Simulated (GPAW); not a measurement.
Entries from a set of simulations; values are calculated unless marked as measured.

```cif
data_tepb
_symmetry_space_group_name_H-M 'Fm-3m'
_symmetry_Int_Tables_number 225
_cell_length_a 6.4620
_cell_length_b 6.4620
_cell_length_c 6.4620
_cell_angle_alpha 90.000
_cell_angle_beta 90.000
_cell_angle_gamma 90.000
_cell_volume 269.84
loop_
_atom_site_label
_atom_site_type_symbol
_atom_site_symmetry_multiplicity
_atom_site_Wyckoff_symbol
_atom_site_fract_x
_atom_site_fract_y
_atom_site_fract_z
_atom_site_occupancy
Te1 Te 4 b 0.50000 0.00000 0.00000 1
Pb1 Pb 4 a 0.00000 0.00000 0.00000 1
_calc_subject 'How the form of the self-energy moves the gap of TePb (Fm-3m)'
_calc_method 'DFT, PBE, plane waves, PAW (and 3 further levels or steps)'
_calc_program 'GPAW 26.7.0'
_calc_settings_of_one_run 'cutoff 450 eV, GPAW PAW setups 1.2.1 data release, 4×4×4 k-mesh, nbands 805'
_calc_cost '6 runs, 59 min in all on 4 MPI ranks of AMD EPYC 9R45, shared host (the runs of this entry)'
_calc_notes 'The cell and positions come from the Crystallography Open Database and are kept as given unless a step says otherwise. Limits: no spin-orbit coupling. Against experiment, by G0W0, Godby-Needs plasmon pole: the gap of 0.86 eV lies +0.67 eV from the measured 0.19 eV (electronic, 4 K, quoted 2008); the gap of 0.86 eV lies +0.49 eV from the measured 0.37 eV (transport, 2015); the direct gap of 0.86 eV lies +0.54 eV from the measured 0.32 eV (direct, 300 K, quoted 2017). An exciton line or allowed optical edge lies below the quasiparticle gap by the binding energy; a forbidden edge can push the onset above it. These are gaps on the mesh, at modest bands and cutoff. The calculation has static nuclei and no excitons; a measured gap holds zero-point and thermal motion, which in such lone-pair compounds can raise it as well as lower it. With atoms this heavy the missing spin-orbit coupling can matter too. Bands and cutoff are finite, so the gap is not at the basis limit. The miss can reach some tenths of an eV and take either sign; the mesh is an error of its own. The program warns of a poor linear fit in the extrapolation of some level, so the extrapolated values are rough. The 4×4×4 mesh is coarse for this cell, which bears on the long-range parts of exchange and screening. These scalar-relativistic gaps are then model values, not to be set against experiment, and a spin-orbit change taken from DFT can’t simply be added.'
_calc_g0w0_godby_needs_plasmon_pole '0.858 eV'
_calc_one_shot_hse06 '1.018 eV'
_calc_g0w0_extrapolated_in_the_cutoff '0.900 eV'
_calc_one_shot_hartree_fock '4.483 eV'
_calc_g0w0_full_frequency_hilbert_transform '0.874 eV'
_calc_known_limits 'not at the basis limit; model gap, bands may invert with spin-orbit coupling; no spin-orbit coupling; coarse k mesh'
```

[Paths, hosts, dates, memory and timing lines, banners, echoed tables and standing remarks are left out of the program output.]

[Logs are printed without paths, hosts, clocks, repeated set-up lines and the standing remarks that a program may print on its own settings, such as how far it seeks lower states.]

[Runs of the session that timed out or met a known fault of the program may be left out.]

[Hosts, paths, dates, database ids (printed as entryN), source tags and the programs' standing remarks are cut or masked in the printed files.]
